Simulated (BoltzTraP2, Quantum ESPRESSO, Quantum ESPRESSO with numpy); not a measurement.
# GaN: band edges, effective masses and transport, part 4 of 4

Wanted: the gap, valleys, effective masses and constant-relaxation-time transport of GaN.

Quantum ESPRESSO 7.5; DFT PBEsol, scalar-relativistic, plane waves, PseudoDojo norm-conserving pseudopotentials.

So far, gap on the ground-state mesh (eV): step 2 (a first look on a coarse mesh) 1.95; step 3 (ground state) 1.95.

The database entry behind the starting cell differs from later determinations by our own check (about 0.3 % short, ideal inner coordinate), so it need not match the best structure at ambient conditions.

**6. Transport from the interpolated bands**

Boltzmann transport with one relaxation time: doping only moves the chemical potential, and τ drops out of the Seebeck and Hall coefficients.

This step: DFT PBEsol, scalar-relativistic, plane waves, PseudoDojo norm-conserving pseudopotentials (Quantum ESPRESSO with numpy post-processing).

Numbers from this step:

| Quantity | Value |
| --- | --- |
| hole density-of-states mass at 300 K | 2.37 m_e, all valleys |
| electron density-of-states mass at 300 K | 0.178 m_e, all valleys; rough where light |
| gap used | 1.949 eV |

Rigid bands, constant relaxation time; rows that the mesh does not resolve are left out; y agrees with x. Transport, by row, the first 40 of 46 rows:

```tsv
T (K)	doping (cm^-3, + holes)	mu - E_VBM (eV)	S x (uV/K)	S z (uV/K)	sigma/tau x (1/(Ω m s))	sigma/tau z (1/(Ω m s))	kappa_e/tau x (W/(m K s))	kappa_e/tau z (W/(m K s))	S² sigma/tau x (W/(m K² s))	S² sigma/tau z (W/(m K² s))	R_H, B along z (cm³/C)	Lorenz number (1e-8 V²/K²)	conductivity mass (m_e)	minority/majority carriers	mean S with tau ~ 1/DOS (uV/K)
300	-1.00e21	3.148	-8.6	-9.1	6.00e19	6.62e19	4.38e14	4.83e14	4.41e9	5.45e9	-0.00624	2.43	0.454	1.20e-54	-0.1
300	-3.00e20	2.622	-15.5	-16.1	2.58e19	2.84e19	1.89e14	2.07e14	6.25e9	7.35e9	-0.0208	2.44	0.317	2.70e-45	-3.6
300	-1.00e20	2.32	-28.8	-28.6	1.10e19	1.20e19	7.87e13	8.62e13	9.06e9	9.85e9	-0.0624	2.39	0.249	9.70e-40	-11.3
300	-3.00e19	2.129	-58	-58	3.86e18	4.22e18	2.67e13	2.92e13	1.30e10	1.42e10	-0.208	2.31	0.212	5.20e-36	-34.2
300	-1.00e19	2.034	-107.2	-107.2	1.39e18	1.53e18	8.89e12	9.67e12	1.60e10	1.75e10	-0.627	2.12	0.196	6.20e-34	-72.2
300	-3.00e18	1.974	-186.2	-187.2	4.34e17	4.73e17	2.56e12	2.79e12	1.50e10	1.66e10	-2.09	1.97	0.189	2.10e-32	-142.1
300	-1.00e18	1.937	-272.2	-273.1	1.47e17	1.59e17	8.35e11	9.10e11	1.09e10	1.19e10	-6.28	1.9	0.187	2.70e-31	-224.5
300	-1.00e17	1.873	-466.4	-467.2	1.48e16	1.60e16	8.24e10	8.99e10	3.22e9	3.50e9	-62.8	1.86	0.185	3.10e-29	-416.8
300	1.00e17	0.1764	803	818.8	2.01e15	1.44e15	1.17e10	9.56e9	1.30e9	9.68e8	99.1	2.02	1.55	3.20e-29	751.1
300	1.00e18	0.1167	604.7	620.4	2.01e16	1.44e16	1.17e11	9.56e10	7.35e9	5.56e9	9.91	2.02	1.55	3.20e-31	552.8
300	3.00e18	0.0881	510.2	526	6.03e16	4.33e16	3.53e11	2.87e11	1.57e10	1.20e10	3.3	2.02	1.55	3.50e-32	458.4
300	1.00e19	0.0563	407.2	423.1	2.01e17	1.45e17	1.18e12	9.60e11	3.33e10	2.59e10	0.984	2.03	1.55	3.10e-33	355.8
300	3.00e19	0.026	314.6	330.8	6.00e17	4.35e17	3.57e12	2.90e12	5.94e10	4.76e10	0.323	2.05	1.55	3.20e-34	264.1
300	1.00e20	-0.0117	218.1	234.9	1.98e18	1.47e18	1.22e13	9.93e12	9.42e10	8.11e10	0.0925	2.1	1.56	2.20e-35	170.5
300	3.00e20	-0.0574	142.3	158.6	5.80e18	4.59e18	3.77e13	3.13e13	1.17e11	1.15e11	0.0286	2.2	1.57	1.30e-36	101.8
300	1.00e21	-0.139	80.2	89.2	1.91e19	1.73e19	1.29e14	1.16e14	1.23e11	1.38e11	0.00861	2.25	1.52	1.60e-38	58.2
600	-3.00e20	2.616	-31.6	-31.5	2.57e19	2.82e19	3.69e14	4.06e14	2.57e10	2.80e10	-0.0209	2.39	0.319	9.70e-23	-7.2
600	-1.00e20	2.312	-56.6	-56.8	1.08e19	1.18e19	1.49e14	1.63e14	3.45e10	3.82e10	-0.0628	2.3	0.253	1.10e-19	-23.5
600	-3.00e19	2.115	-108.7	-108.9	3.74e18	4.09e18	4.73e13	5.18e13	4.42e10	4.85e10	-0.209	2.11	0.219	1.60e-17	-67.8
600	-1.00e19	2.007	-179.6	-179.7	1.33e18	1.45e18	1.56e13	1.71e13	4.28e10	4.68e10	-0.629	1.96	0.206	3.80e-16	-132.5
600	-3.00e18	1.925	-272.9	-273.2	4.08e17	4.46e17	4.61e12	5.03e12	3.04e10	3.33e10	-2.1	1.88	0.201	6.20e-15	-221.8
600	-1.00e18	1.862	-364.3	-364.6	1.37e17	1.50e17	1.53e12	1.67e12	1.82e10	1.99e10	-6.29	1.85	0.199	6.30e-14	-311.8
600	-1.00e17	1.74	-561.2	-561.6	1.38e16	1.50e16	1.52e11	1.66e11	4.34e9	4.74e9	-63	1.84	0.198	6.60e-12	-508.1
600	1.00e17	0.4097	905.1	923.2	1.94e15	1.62e15	2.30e10	2.01e10	1.59e9	1.38e9	89.2	2	1.54	6.70e-12	853.2
600	1.00e18	0.2906	706.8	724.8	1.94e16	1.62e16	2.30e11	2.01e11	9.71e9	8.49e9	8.92	2	1.54	6.70e-14	654.9
600	3.00e18	0.2337	612.2	630.2	5.83e16	4.85e16	6.90e11	6.02e11	2.18e10	1.93e10	2.97	2	1.54	7.40e-15	560.3
600	1.00e19	0.171	508.7	526.7	1.94e17	1.62e17	2.30e12	2.01e12	5.03e10	4.49e10	0.891	2	1.54	6.60e-16	457
600	3.00e19	0.1129	414.8	432.6	5.82e17	4.87e17	6.91e12	6.04e12	1.00e11	9.11e10	0.296	2	1.54	7.20e-17	363.6
600	1.00e20	0.0464	313.7	330.9	1.94e18	1.64e18	2.31e13	2.03e13	1.90e11	1.79e11	0.0881	2.01	1.53	5.90e-18	264.3
600	3.00e20	-0.0222	225.8	241.2	5.78e18	5.03e18	7.01e13	6.21e13	2.95e11	2.93e11	0.029	2.03	1.53	5.20e-19	181
600	1.00e21	-0.1229	140.1	149.9	1.92e19	1.79e19	2.41e14	2.22e14	3.77e11	4.02e11	0.00869	2.08	1.5	2.20e-20	106.1
900	-3.00e20	2.607	-47.4	-47.3	2.54e19	2.79e19	5.34e14	5.87e14	5.71e10	6.24e10	-0.021	2.34	0.323	4.50e-15	-11.8
900	-1.00e20	2.298	-83.5	-83.8	1.05e19	1.15e19	2.07e14	2.27e14	7.33e10	8.10e10	-0.0632	2.19	0.26	7.20e-13	-39
900	-3.00e19	2.09	-149.9	-150.2	3.59e18	3.93e18	6.45e13	7.08e13	8.07e10	8.86e10	-0.211	2	0.228	3.50e-11	-99.3
900	-1.00e19	1.964	-229.7	-229.9	1.26e18	1.38e18	2.14e13	2.35e13	6.63e10	7.27e10	-0.632	1.9	0.217	5.30e-10	-175.8
900	-3.00e18	1.855	-327.4	-327.7	3.85e17	4.20e17	6.40e12	7.01e12	4.12e10	4.52e10	-2.11	1.85	0.213	7.20e-9	-271.8
900	-1.00e18	1.766	-420.3	-420.6	1.29e17	1.41e17	2.13e12	2.33e12	2.28e10	2.49e10	-6.33	1.84	0.212	6.90e-8	-364
900	-1.00e17	1.585	-617.9	-618.2	1.29e16	1.41e16	2.13e11	2.33e11	4.94e9	5.40e9	-63.3	1.83	0.211	7.10e-6	-561.3
900	1.00e17	0.6651	962.4	976.6	1.93e15	1.73e15	3.40e10	3.10e10	1.79e9	1.65e9	87.5	1.97	1.51	7.10e-6	906.3
900	1.00e18	0.4865	764.1	778.3	1.93e16	1.73e16	3.35e11	3.04e11	1.13e10	1.05e10	8.75	1.93	1.51	7.10e-8	714.3
```

Mean of the diagonal. The Seebeck coefficient by p-type doping:

```tsv
p-type doping (cm^-3)	300 K (μV/K)	600 K (μV/K)	900 K (μV/K)
1.0e17	808	911	967
1.0e18	610	713	769
3.0e18	516	618	674
1.0e19	412	515	571
3.0e19	320	421	476
1.0e20	224	319	374
3.0e20	148	231	282
1.0e21	83.2	143	187
```

Table of density of states by energy, zero at the valence-band maximum; read off at these points:

```tsv
energy (eV)	density of states (states/eV/cell)
-1.48	4.04
-1.40	3.38
-1.20	2.63
-1.00	2.16
-0.80	1.58
-0.60	1.21
-0.40	0.916
-0.20	0.598
0.00	0.039
0.20	0
0.40	0
0.60	0
0.80	0
1.00	0
1.20	0
1.40	0
1.60	0
1.80	0
2.00	0.006
2.20	0.019
2.40	0.0300
2.60	0.042
2.80	0.0480
3.00	0.068
3.20	0.078
3.40	0.104
```

Settings: bands on 24×24×12 points, 2657 star functions (5 a point), sums on 135×135×72; no shift of the gap.

The thermal density-of-states mass of electrons, 0.18 mₑ, agrees with 0.17 mₑ from the curvature and the valley count.

**7. BoltzTraP2**

A public code on the same bands checks the own sums.

This step: DFT PBEsol, scalar-relativistic, plane waves, PseudoDojo norm-conserving pseudopotentials; rigid bands, constant relaxation time (BoltzTraP2 26.3.1).

Started as:

```
$ btp2 -vv -n 8 interpolate -m 8 -e -0.2 -E 0.2 x.save
$ btp2 -vv -n 8 integrate interpolation.bt2 300:1000:300
```

Numbers of over 12 decimals in the logs are rounded to 6 here.

The log of the run:

```text
[... loader messages cut ...]
INFO    │ successfully loaded a Quantum ESPRESSO calculation
INFO    │ Fermi energy: 0.392055
INFO    │ Number of independent second-order linear response tensors: 2
INFO    │ Nvalence (before BANDANA) = 36
INFO    │ BANDANA output
INFO    │ 12 0.127171 0.248792 True
INFO    │ 13 0.145792 0.355204 True
INFO    │ 14 0.193997 0.371865 True
INFO    │ 15 0.234703 0.389770 True
INFO    │ 16 0.278967 0.392054 True
INFO    │ 17 0.288630 0.392055 True
INFO    │ 18 0.463667 0.632488 True
INFO    │ 19 0.548359 0.680603 True
INFO    │ Nvalence (after BANDANA chops off low and high lying bands) = 12.0
INFO    │ there are 427 irreducible k points in the input
INFO    │ 3416 irreducible k points have been requested
INFO    │ 24 unique rotations
INFO    │ 81984 total k points in the sphere
INFO    │ 3917 irreducible k points have been generated
INFO    │ the interpolation took 1.25 s
INFO    │ about to save the results to <dir>
INFO    │ saving the results took 0.165 s
INFO    │ successfully loaded a BT2 calculation
INFO    │ Fermi energy: 0.392055
INFO    │ sucessfully loaded interpolation.bt2
INFO    │ rebuilding the bands took 0.925 s
INFO    │ computing the DOS took 0.613 s
INFO    │ smoothing the DOS took 0.000678 s
INFO    │ Temperatures: [300. 600. 900.]
INFO    │ Fermi level from DFT: 0.392055
INFO    │ Refined Fermi level: 0.427857
INFO    │ Intrinsic chemical potential for each T: [0.4278567 0.4278567 0.4278567]
INFO    │ Chemical potentials: [0.1535138  0.15398845 0.15446309 ... 0.6533115  0.65378614 0.65426078]
INFO    │ computing the FD moments took 0.331 s
INFO    │ trace output file: interpolation.trace
INFO    │ conductivity/seebeck output file: interpolation.condtens
INFO    │ Hall coefficient output file: interpolation.halltens
INFO    │ JSON output file: interpolation.btj
```

Run time: 6.8 s. Hardware: 8 threads of Arm Neoverse V2, shared host; peak memory 0.64 GiB.

Resolved: 1.6 or more steps of the interpolation mesh to the thermal or Fermi wavevector, and some 400 points in the thermal shell; interpolated between the rows of .condtens and .halltens to the stated doping; y agrees with x. Transport, by row:

```tsv
T (K)	doping (cm^-3, + holes)	mu - E_VBM (eV)	S x (uV/K)	S z (uV/K)	sigma/tau x (1/(Ω m s))	sigma/tau z (1/(Ω m s))	kappa_e/tau x (W/(m K s))	kappa_e/tau z (W/(m K s))	R_H xyz, B along z (cm³/C)	resolved by the mesh
300	-1.00e21	3.148	-17	-9.1	6.00e19	6.85e19	4.31e14	4.57e14	-0.00622	yes
300	-3.00e20	2.622	-9.4	-18.1	2.59e19	2.87e19	1.84e14	1.96e14	-0.0208	no
300	-1.00e20	2.321	-34	-25.5	1.10e19	1.24e19	7.64e13	8.54e13	-0.0622	no
300	-3.00e19	2.13	-53.7	-61.5	3.88e18	4.08e18	2.78e13	3.05e13	-0.207	no
300	-1.00e19	2.035	-104.7	-117.6	1.40e18	1.47e18	9.05e12	8.81e12	-0.621	no
300	-1.00e18	1.935	-270.2	-261.7	1.39e17	1.52e17	8.50e11	9.26e11	-6.63	no
300	1.00e18	0.1166	606.8	616.7	1.99e16	1.48e16	1.16e11	9.78e10	9.76	yes
300	1.00e19	0.0562	409.4	419.7	1.99e17	1.48e17	1.16e12	9.84e11	0.971	yes
300	3.00e19	0.0258	316.8	327.8	5.95e17	4.46e17	3.52e12	2.97e12	0.32	yes
300	1.00e20	-0.0119	220	232.6	1.97e18	1.50e18	1.20e13	1.01e13	0.0922	yes
300	3.00e20	-0.0575	142.6	156.9	5.82e18	4.62e18	3.73e13	3.17e13	0.0286	yes
300	1.00e21	-0.139	80.7	91	1.90e19	1.73e19	1.30e14	1.16e14	0.00869	yes
600	-1.00e21	3.144	-18.1	-18.7	5.96e19	6.59e19	8.71e14	9.55e14	-0.00628	yes
600	-3.00e20	2.617	-31	-33.3	2.55e19	2.79e19	3.71e14	4.06e14	-0.021	yes
600	-1.00e20	2.312	-57.2	-56.1	1.07e19	1.19e19	1.49e14	1.62e14	-0.063	yes
600	-3.00e19	2.116	-109.1	-111.3	3.78e18	4.09e18	4.73e13	5.15e13	-0.207	no
600	-1.00e19	2.008	-180.1	-183	1.33e18	1.42e18	1.57e13	1.69e13	-0.626	no
600	-1.00e18	1.862	-364.7	-365.5	1.36e17	1.44e17	1.54e12	1.69e12	-6.37	yes
600	1.00e18	0.2905	707.2	723.5	1.94e16	1.63e16	2.27e11	2.02e11	8.9	yes
600	1.00e19	0.1709	509.2	525.5	1.94e17	1.63e17	2.29e12	2.03e12	0.889	yes
600	3.00e19	0.1129	415.3	431.5	5.82e17	4.90e17	6.87e12	6.11e12	0.296	yes
600	1.00e20	0.0464	314.1	330	1.94e18	1.64e18	2.30e13	2.05e13	0.0881	yes
600	3.00e20	-0.0223	226	240.8	5.78e18	5.04e18	7.00e13	6.26e13	0.029	yes
600	1.00e21	-0.1228	140.3	150.1	1.92e19	1.79e19	2.41e14	2.22e14	0.0087	yes
900	-1.00e21	3.137	-26.8	-27.6	5.93e19	6.54e19	1.29e15	1.42e15	-0.0063	yes
900	-3.00e20	2.607	-47.3	-48.4	2.53e19	2.77e19	5.37e14	5.91e14	-0.0211	yes
900	-1.00e20	2.298	-83.6	-83.2	1.05e19	1.16e19	2.08e14	2.26e14	-0.0632	yes
900	-3.00e19	2.091	-149.8	-151.9	3.61e18	3.92e18	6.45e13	6.99e13	-0.209	no
900	-1.00e19	1.965	-229.9	-232.4	1.26e18	1.36e18	2.14e13	2.32e13	-0.63	yes
900	-1.00e18	1.766	-420.6	-422.8	1.29e17	1.38e17	2.13e12	2.32e12	-6.34	yes
900	1.00e18	0.4865	764.2	777.6	1.93e16	1.74e16	3.30e11	3.02e11	8.75	yes
900	1.00e19	0.3075	566.1	579.5	1.93e17	1.74e17	3.33e12	3.05e12	0.875	yes
900	3.00e19	0.2213	471.8	485.1	5.78e17	5.22e17	1.00e13	9.16e12	0.291	yes
900	1.00e20	0.1246	369.3	382.2	1.93e18	1.75e18	3.35e13	3.07e13	0.0873	yes
900	3.00e20	0.03	277.9	289.8	5.78e18	5.31e18	1.01e14	9.33e13	0.029	yes
900	1.00e21	-0.0949	184	192.6	1.92e19	1.83e19	3.46e14	3.26e14	0.00868	yes
```

Where its mesh resolves the carriers it lies within 6 µV/K of the own sums, in the mean over directions.

**8. Results**

```json
{"gap": "1.949 eV, direct", "valence-band maximum": "Γ", "conduction-band minimum": "Γ", "electron masses (mₑ)": "0.163, 0.177, 0.177", "hole masses along [100], from the top branch down (mₑ)": "2.21, 0.175, 1.3", "hole masses along [001], from the top branch down (mₑ)": "2.03, 2.03, 0.144", "Seebeck coefficient at 300 K, n-type 1e19 cm⁻³ (x, y, z)": "-107, -107, -107 µV/K", "Seebeck coefficient at 300 K, p-type 1e19 cm⁻³ (x, y, z)": "407, 407, 423 µV/K"}
```

In words: GaN has a direct gap of 1.95 eV at this level, from Γ to Γ, with conductivity masses of 0.17 mₑ (from the curvature) for electrons and 1.6 mₑ (thermal average) for holes. The conduction valley is nearly isotropic. The valence top is 2-fold degenerate, so holes have several branches whose masses depend on direction. At 1e20 cm⁻³ and 300 K the power factor over τ is larger for holes, by a factor of 9.6; equal relaxation times are assumed, which favours heavy bands. BoltzTraP2 and the finer own interpolation differ by 0 µV/K in the median over 26 shared points, 6 at most. In a two-band k·p picture mₑ/m* = 1 + E_P/E_g, which gives a Kane energy of 9 eV: the mass scales with the gap, so a level that opens the gap makes the electrons heavier. Between 1e17 and 1e18 cm⁻³ the Seebeck coefficient of holes falls by 198 µV/K, the (k/e) ln 10 = 198 µV/K a decade of a non-degenerate gas. Semilocal functionals usually give gaps that are too small, and light masses that are too light along with them. Spin–orbit coupling is left out, which can shift and split bands of the heavier elements.

Computed beside measured:

| quantity | measured | PBEsol PseudoDojo norm-conserving, Quantum ESPRESSO |
| --- | --- | --- |
| band gap (direct gap) (eV) | 3.4 | 1.95 (-1.45 eV) |
| effective mass (band mass at the minimum) (m_e) | 0.2 | 0.17 (-14.0 %) |

Measured values from arxiv:2008.11387 (2020) and arxiv:cond-mat/0501724 (2005).

**Verdict.** The band gap is off by -1.45 eV: a clear miss. Local and semilocal functionals usually give gaps below the measured ones. Zero-point and thermal motion shift the measured gap. The effective mass is off by -14.0 %: fair agreement.

[Launcher and loader lines and one remark on files are left out of these logs.]

[Logs are printed without paths, hosts, clocks, repeated set-up lines and the standing remarks that a program may print on its own settings, such as how far it seeks lower states.]

[Hosts, paths, dates, database ids (printed as entryN), source tags and the programs' standing remarks are cut or masked in the printed files.]
